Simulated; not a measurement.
# Vibrations at H_i in SiO2 (P3_121)

Which modes are local to H_i in SiO2 (P3_121), and how do they shift with mass?

Method: plane-wave PAW DFT, PBE; finite-displacement force constants among the atoms nearest to a defect, the others at rest; PAW set soft_1.

## (1) Set-up

The cell holds 73 atoms: 24 Si, 48 O and 1 H. Cell: a = 10.042 Å, b = 10.042 Å, c = 11.019 Å, α = 90.0°, β = 90.0°, γ = 120.0°. It derives from SiO2 (space group P3_121). Nearest the centre at fractional (0.311, 0.529, 0.596): Si30 at 1.03 Å, O14 at 1.13 Å, O34 at 1.62 Å, H73 at 1.65 Å, O35 at 2.10 Å, O15 at 2.42 Å, Si10 at 2.75 Å, Si28 at 2.81 Å. The cell carries charge +1.

The cell's shortest repeat is 10.0 Å.

## (2) Vibrational modes, charge +1

Displacing only the atoms next to the defect is far cheaper than the whole cell and serves for modes that stay there; each atom costs up to six self-consistent solves.

The 5 atoms nearest to the defect's light atom are displaced in turn, the others stay at rest.

phon.qp1/input.yaml reads:

```yaml
crystal:
  lattice:
    - [10.04161212, 0.0, 0.0]
    - [-5.02080606, 8.69629119, 0.0]
    - [0.0, 0.0, 11.01850023]
  atoms:
    - { symbol: Si, position: [0.25724561146, 0.2589132604, 0.00524332433] }
    - { symbol: Si, position: [0.00147997443, 0.25042931426, 0.33781506971] }
[... 1 atom line left out ...]
    - { symbol: O, position: [0.13189666209, 0.23262616565, 0.41412699284] }
[... 1 atom line left out ...]
    - { symbol: O, position: [0.08202796045, 0.37710605567, 0.23165770264] }
[... 2 atom lines left out ...]
    - { symbol: O, position: [0.42500987456, 0.29539967257, 0.42717900825] }
    - { symbol: Si, position: [0.27158447386, 0.25904522354, 0.4987885111] }
    - { symbol: Si, position: [0.00236839265, 0.2336122996, 0.82982269691] }
[... 1 atom line left out ...]
    - { symbol: O, position: [0.12601554215, 0.20238373795, 0.89967147738] }
    - { symbol: O, position: [0.33795462495, 0.43396375867, 0.57757184193] }
    - { symbol: O, position: [0.09083607427, 0.35729708402, 0.71843625357] }
    - { symbol: O, position: [0.21831066701, 0.13025223195, 0.60218306599] }
[... 4 atom lines left out ...]
    - { symbol: Si, position: [0.23625248038, 0.5042887694, 0.16216912233] }
    - { symbol: O, position: [0.12598362808, 0.70483281632, 0.39819970829] }
[... 3 atom lines left out ...]
    - { symbol: O, position: [0.37345638405, 0.5918668724, 0.26095731677] }
    - { symbol: O, position: [0.42245655623, 0.79857683772, 0.4332210935] }
    - { symbol: Si, position: [0.26210750374, 0.75987281886, 0.4978181865] }
[... 1 atom line left out ...]
    - { symbol: Si, position: [0.24631675738, 0.50510250078, 0.67418788242] }
    - { symbol: O, position: [0.11916385458, 0.70307416896, 0.88853770993] }
    - { symbol: O, position: [0.28908612939, 0.91130654081, 0.57103261083] }
[... 1 atom line left out ...]
    - { symbol: O, position: [0.2121383946, 0.61664912995, 0.59317756141] }
    - { symbol: O, position: [0.37288749458, 0.5862435511, 0.77850583114] }
    - { symbol: O, position: [0.41320813853, 0.80268641818, 0.93828338247] }
[... 8 atom lines left out ...]
    - { symbol: O, position: [0.91981720677, 0.30744149702, 0.43551902573] }
[... 2 atom lines left out ...]
    - { symbol: Si, position: [0.73605365713, -0.00350729519, 0.6676086971] }
[... 2 atom lines left out ...]
    - { symbol: O, position: [0.56688002449, 0.36735848079, 0.73752844572] }
[... 1 atom line left out ...]
    - { symbol: O, position: [0.87218115618, 0.07484861932, 0.76854344591] }
[... 2 atom lines left out ...]
    - { symbol: Si, position: [0.50136425088, 0.74834207869, 0.3267590712] }
[... 1 atom line left out ...]
    - { symbol: O, position: [0.62464287226, 0.70948321493, 0.390301862] }
[... 5 atom lines left out ...]
    - { symbol: Si, position: [0.74736650816, 0.75004601777, 0.49941024144] }
    - { symbol: Si, position: [0.49928884891, 0.74973898294, 0.84180034506] }
    - { symbol: Si, position: [0.72041647153, 0.49276458718, 0.66654450391] }
    - { symbol: O, position: [0.62542963233, 0.71900615667, 0.90724296397] }
    - { symbol: O, position: [0.78403398972, 0.90610708993, 0.56989367859] }
    - { symbol: O, position: [0.57559855433, 0.8762709312, 0.73409737206] }
    - { symbol: O, position: [0.66307341376, 0.60116079081, 0.59469248946] }
[... 2 atom lines left out ...]
    - { symbol: H, position: [0.45421657969, 0.49389973383, 0.58397096701] }
  host:
    repeats: [2, 2, 2]
    atoms:
      - { symbol: Si, position: [0.52352922, 0.52352922, 0.0] }
      - { symbol: Si, position: [0.0, 0.47647078, 0.66666667] }
      # ... 7 more atoms of the perfect host
total_charge: 1
basis:
  ecutwfc: 420
  xc_grid: 2
hamiltonian:
  xc: pbe
  pseudopotentials: { kind: paw, paw: { folder: soft_1 } }
kpoints:
  mp_grid: { grid: [1, 1, 1] }
scf:
  occupations: { method: fermi_dirac, width: 0.01 }
  max_iter: 100
output: {}
checkpoint:
  read: "../qp1.relax_smeared.run"
  write: "../phon.qp1.run"
  compress: false
  write_wavefunctions: false
  write_every: 100000
phonons:
  supercell: [1, 1, 1]
  displaced_sites: [9, 13, 29, 69, 72]
```

Launch:

```bash
$ dft run input.yaml --threads 4 --pin off --max-ram 7536MiB --backend cpu --events-out ev --progress --plain --runs-dir out
```

Numbers of over 12 decimals in the logs are rounded to 6 here.

What it wrote:

```text
[... repeated set-up lines and file paths are left out, and long positions are rounded to six places ...]
Engine: dft, aarch64-unknown-linux-gnu
Pseudopotentials: kind: paw
Pseudopotential: Si, paw, valence charge 4, recommended cutoff 420 eV (normal), soft_1/Si.paw
Pseudopotential: O, paw, valence charge 6, recommended cutoff 420 eV (normal), soft_1/O.paw
Pseudopotential: H, paw, valence charge 1, recommended cutoff 420 eV (normal), soft_1/H.paw
Functional definition: PBE
  parameter kappa = 0.804
  parameter beta = 0.066725
  exchange = pbe_x(kappa = kappa, mu = beta*pi^2/3)
  correlation = pbe_c(beta = beta)
Crystal: 73 atoms, lattice volume = 962.188 Å³
Basis set: ecut = 420 eV, 18793 PW (Γ), exchange–correlation on 144×144×150 points (8 copies of the dense FFT grid, shifted against one another)
Bands: 265, of which v1, the nominal top of the filled ones, is band 192 counted from 1 (191 counted from 0)
Symmetry: 1 space group operations
k-points: 1
Non-local potential: Si, projectors of the file, l = 0: 2, l = 1: 2, l = 2: 1
Non-local potential: O, projectors of the file, l = 0: 2, l = 1: 2, l = 2: 1
Non-local potential: H, projectors of the file, l = 0: 2, l = 1: 1
PAW form: soft (Blöchl's): semilocal exchange-correlation on the pseudo side does not see the compensation charge
PAW one-centre angular grid: Si, 110 points (default); XC on 64 Gauss nodes
PAW one-centre angular grid: O, 110 points (default); XC on 64 Gauss nodes
PAW one-centre angular grid: H, 110 points (default); XC on 64 Gauss nodes
Initial density: read from a saved state, or passed on in memory by an earlier SCF of this step, an earlier step, the calling program or the single point that the run made first
Initial wavefunctions: those read from a saved state, or passed on in memory by an earlier step or the calling program
Functional: x = pbe(κ = 0.804, μ = 0.219515), c = pbe(β = 0.066725)
iter 1 solved again at ethr=1.91e-11 eV; its pass at ethr=3.10e-3 eV (dr2=7.34e-8 eV) is discarded
SCF iter   1: F=—  HF=-42597.982583 eV  |F-HF|=—  |Δ(HF+E_count)|=         —  Δρ=2.84e-6  dr2=7.34e-8  ethr=1.91e-11  ⟨swp⟩=3.0  Hψ=738  notcnv=0
preconditioner: auto → Resta (q_TF=auto, 2.341 Å⁻¹)  ε∞=3.0  [insulator: Δε(μ)=5.509 eV  Ē_g=16.651 eV  σ=0.010 eV  W_gap=1.00  n_scr=212 (ndim 8)  ℏωp=23.5 eV  f_vac=0.148  D(μ)=0.00/eV (n_scr^D=0)  ε∞_Penn≈3.0]
SCF iter   2: F=—  HF=-42597.982583 eV  |F-HF|=—  |Δ(HF+E_count)|=   1.16e-8  Δρ=1.30e-6  dr2=1.88e-8  ethr=1.91e-11  ⟨swp⟩=2.0  Hψ=384  notcnv=0
SCF iter   3: F=—  HF=-42597.982583 eV  |F-HF|=—  |Δ(HF+E_count)|=   1.22e-8  Δρ=6.87e-7  dr2=5.63e-9  ethr=4.90e-12  ⟨swp⟩=3.0  Hψ=495  notcnv=0
SCF iter   4: F=—  HF=-42597.982583 eV  |F-HF|=—  |Δ(HF+E_count)|=   5.01e-9  Δρ=1.14e-7  dr2=1.15e-10  ethr=1.47e-12  ⟨swp⟩=2.0  Hψ=449  notcnv=0
SCF iter   5: F=-42597.982583 eV  HF=-42597.982583 eV  |F-HF|=2.18e-11  |Δ(HF+E_count)|=  1.02e-10  Δρ=8.02e-8  dr2=4.50e-11  ethr=1.00e-12  ⟨swp⟩=5.0  Hψ=936  notcnv=0
SCF 1 converged in 5 iterations: F = -42597.982583 eV  dr2 = 4.50e-11
[...]
SCF 2 converged in 9 iterations: F = -42597.982444 eV  dr2 = 3.74e-12
[...]
SCF 3 converged in 6 iterations: F = -42597.982465 eV  dr2 = 3.18e-12
[...]
SCF 4 converged in 9 iterations: F = -42597.982422 eV  dr2 = 3.06e-12
[...]
SCF 5 converged in 6 iterations: F = -42597.982426 eV  dr2 = 3.56e-12
[...]
SCF 6 converged in 9 iterations: F = -42597.982452 eV  dr2 = 2.93e-12
[...]
SCF 7 converged in 6 iterations: F = -42597.982446 eV  dr2 = 3.05e-12
[...]
SCF 8 converged in 9 iterations: F = -42597.982407 eV  dr2 = 3.43e-12
[...]
SCF 9 converged in 6 iterations: F = -42597.982423 eV  dr2 = 2.67e-12
[...]
SCF 10 converged in 9 iterations: F = -42597.982468 eV  dr2 = 3.36e-12
[...]
SCF 11 converged in 6 iterations: F = -42597.982479 eV  dr2 = 3.44e-12
[...]
SCF 12 converged in 9 iterations: F = -42597.982434 eV  dr2 = 3.51e-12
[...]
SCF 13 converged in 6 iterations: F = -42597.982441 eV  dr2 = 3.24e-12
[...]
SCF 14 converged in 9 iterations: F = -42597.982483 eV  dr2 = 1.66e-12
[...]
eigensolver tolerance schedule calibrated: the retry pair's looser diagonalisation under-reported the residual by θ = 0.61 (0.11/decade); [...]
[...]
eigensolver tolerance schedule calibrated: the retry pair's looser diagonalisation under-reported the residual by θ = 0.64 (0.11/decade); [...]
[...]
SCF 27 converged in 6 iterations: F = -42597.982537 eV  dr2 = 3.68e-12
[...]
SCF 28 converged in 8 iterations: F = -42597.982493 eV  dr2 = 4.64e-12
[...]
SCF 29 converged in 6 iterations: F = -42597.982505 eV  dr2 = 3.42e-12
[...]
SCF 30 converged in 8 iterations: F = -42597.982525 eV  dr2 = 4.96e-12
[...]
SCF 31 converged in 6 iterations: F = -42597.982516 eV  dr2 = 3.40e-12
SCF converged after 5 iterations
Free energy (F): -42597.982583 eV
Harris-Foulkes:  -42597.982583 eV  (|F-HF|=2.18e-11)
Internal energy: -42597.982583 eV  (E = F + TS)
E sigma→0 (E₀):  -42597.982583 eV
Fermi energy:    4.807442 eV
--- Per-component energies (eV) ---
  E_band       = -1848.334477
  E_kinetic    = 9306.364695
  E_local      = -24293.613048  (includes V_loc(G=0)·N_el)
  E_nonlocal   = 3031.326252
  E_hartree    = 8929.229889
  E_xc         = -4814.843475
  E_vxc        = -5563.152319  (∫ρ·V_xc dr)
  E_paw        = -20142.863619  (= ΣΔE_a)
  E_vpaw       = -2187.759089  (= ΣTr[D̂ρ^β])
  E_aug_tail   = 0.039172  (compensation charges beyond the density's cutoff)
  E_ewald      = -14613.622448
  E_smearing   = -0.000000  (= −TS)
  E_closure    = 0.000000  (closes the sum)
  E_deformation_potential = 11.224985  (in the stress; not in F)
  Σ components = -42597.982583   (vs F -42597.982583, Δ=0.00e0)
--- Forces (eV/Å), atoms counted from 1 ---
  atom   1  Si    -0.00043683    -0.00083239     0.00003110
  atom   2  Si    -0.00004693     0.00124953     0.00043646
  [... 7 atoms left out ...]
  atom  10  Si    -0.00316298    -0.00208189    -0.00136287
  [... 3 atoms left out ...]
  atom  14  O      0.00909259     0.00501320     0.00104638
  atom  15  O      0.00116876     0.00047049     0.00034568
  [... 11 atoms left out ...]
  atom  27  O     -0.00057336    -0.00025269     0.00042785
  atom  28  Si     0.00034573     0.00026759     0.00151774
  [... 1 atom left out ...]
  atom  30  Si    -0.00400349    -0.00095041     0.00123500
  [... 3 atoms left out ...]
  atom  34  O     -0.00007971     0.00136098     0.00020378
  atom  35  O      0.00135781     0.00026456    -0.00002319
  [... 34 atoms left out ...]
  atom  70  O     -0.00167559    -0.00229191     0.00169832
  [... 2 atoms left out ...]
  atom  73  H     -0.00579968    -0.00051562    -0.00086922
  max |Σ_I F_I| component: 4.42e-6 eV/Å
--- Band table (eV) ---
  k-point 0: bands = ["-18.4702", "-17.1494", "-16.9600", "-16.8190", [... 257 left out ...] "13.5307", "13.5904", "13.6182", "13.6426"]
--- Phonons: 30 displaced members + reference (amplitude 0.0025 Å, Σ member SCF iterations 220) ---
  symmetry images taken by strict's conditions (phonons.symmetry_images: auto; settled by no image being taken that strict refuses)
  force constants formed among 5 of 73 sites (Si 9, O 13, Si 29, O 69, H 72); the other 68 at rest. The modes move the named sites alone.
  the frequencies, the zero-point energy and the sums are of the block with the acoustic sum rule laid on its rows. Row sums over every site: 2.0e-4 eV/Å² at the most
  transpose residual: 3.8e-4 eV/Å²
  largest component of a force at the reference: 9.1e-3 eV/Å on a named site, 2.7e-3 eV/Å on a site at rest
  frequencies among the named sites at Γ of the cell (cm⁻¹): 282.54 316.08 359.22 359.72 451.73 631.80 686.20 702.87 715.79 717.81 742.90 761.60 887.33 1299.10 2958.76
  unstable modes among the named sites: 0
  frequencies as built, with no sum rule (cm⁻¹): 282.54 316.07 359.22 359.71 451.73 631.80 686.20 702.87 715.79 717.81 742.90 761.60 887.33 1299.10 2958.76
  zero-point energy: 0.736060 eV/cell   skipped modes (ω ≤ 0): 0
  not written: the harmonic force-constant file, the file of eigenvectors (these modes' are written with the force constants), the density of states and the dispersion, which are of every site
```

Elapsed: 3 min, on 4 threads of Arm Neoverse V1, shared host; peak memory 1.1 GiB.

Frequencies (cm⁻¹): 283, 316, 359, 360, 452, 632, 686, 703, 716, 718, 743, 762, 887, 1299, 2959.

The highest modes, neighbours within 0.3 cm⁻¹ together, with the atoms that hold the largest share of the mass-weighted motion:

```tsv
mode (cm⁻¹)	modes	mostly on	share
2959	1	H73	0.94
1299	1	H73	0.90
887	1	O70	0.89
762	1	2 Si atoms	0.66
743	1	2 Si atoms	0.68
718	1	2 Si atoms	0.83
716	1	Si10	0.70
703	1	2 Si atoms	0.66
686	1	O14 and 2 Si	0.74
632	1	2 Si atoms	0.74
452	1	O70	0.94
360	1	O14	0.54
```

Displacements in the mode at 2959 cm⁻¹, the longest set to 1:

```tsv
atom	x	y	z
H73	0.85	0.52	0.07
O14	-0.06	-0.03	0.00
```

The same force constants with one atom's mass changed (harmonic; one of equivalent atoms and modes; a selection: the three modes with most weight on each atom were tried, and rows pass where the shift fits the atom's share). 0.113 u is the muon, whose zero-point motion makes the harmonic value poor.

```tsv
atom	mass (u)	new mass (u)	mode (cm⁻¹)	with the new mass (cm⁻¹)	old over new
H73	1.008	0.113	2959	8571	0.345
H73	1.008	2.014	2959	2161	1.369
H73	1.008	2.014	1299	980	1.326
H73	1.008	3.016	2959	1821	1.625
H73	1.008	3.016	1299	867	1.498
O70	15.999	17.999	887	844	1.051
O70	15.999	17.999	452	428	1.056
O14	15.999	17.999	360	347	1.036
O70	15.999	17.999	316	299	1.057
O14	15.999	17.999	282	267	1.058
```

## (3) Results

| Property | Result |
| --- | --- |
| atoms displaced | 5 |
| highest modes | 2959, 1299, 887, 762 cm⁻¹ |
| highest mode lies on | H73, share 0.94 |

The highest mode among the displaced atoms lies at 2959 cm⁻¹, with a share of 0.94 on H73. More than 3 % above the host's highest zone-centre mode (1201 cm⁻¹, from a linear-response run of the host's unit cell, which may be at another functional or a lower cutoff, so it is good to some per cent) lie 2959 cm⁻¹ (H73), 1299 cm⁻¹ (H73). A mode above the host's spectrum can't spread into the crystal, and holding atoms can only lower the highest mode, so that one is local unless the host has higher modes off the zone centre. In the relaxed cell the nearest neighbours of H73 are O14 at 1.01 Å, O70 at 1.82 Å and Si10 at 2.34 Å. Deuterium moves the 2959 cm⁻¹ mode to 2161 cm⁻¹, a ratio of 1.369 against √2 = 1.414 for a hydrogen on a fixed wall. These values are harmonic: anharmonicity lowers a free stretch of hydrogen by some per cent, and for hydrogen in a short hydrogen bond or a bridge it is much larger. Limits: harmonic modes at zero temperature, the far atoms held, one cell of 73 atoms sampled at the zone centre, and PBE's own bond lengths, which move frequencies by a few per cent.

[Logs are printed without paths, hosts, clocks, repeated set-up lines and the standing remarks that a program may print on its own settings, such as how far it seeks lower states.]

[Hosts, paths, dates, database ids (printed as entryN), source tags and the programs' standing remarks are cut or masked in the printed files.]

[For some hosts the program warned that the k-mesh of the response run may be too coarse for force constants and the static dielectric constant; such warnings are not shown here.]
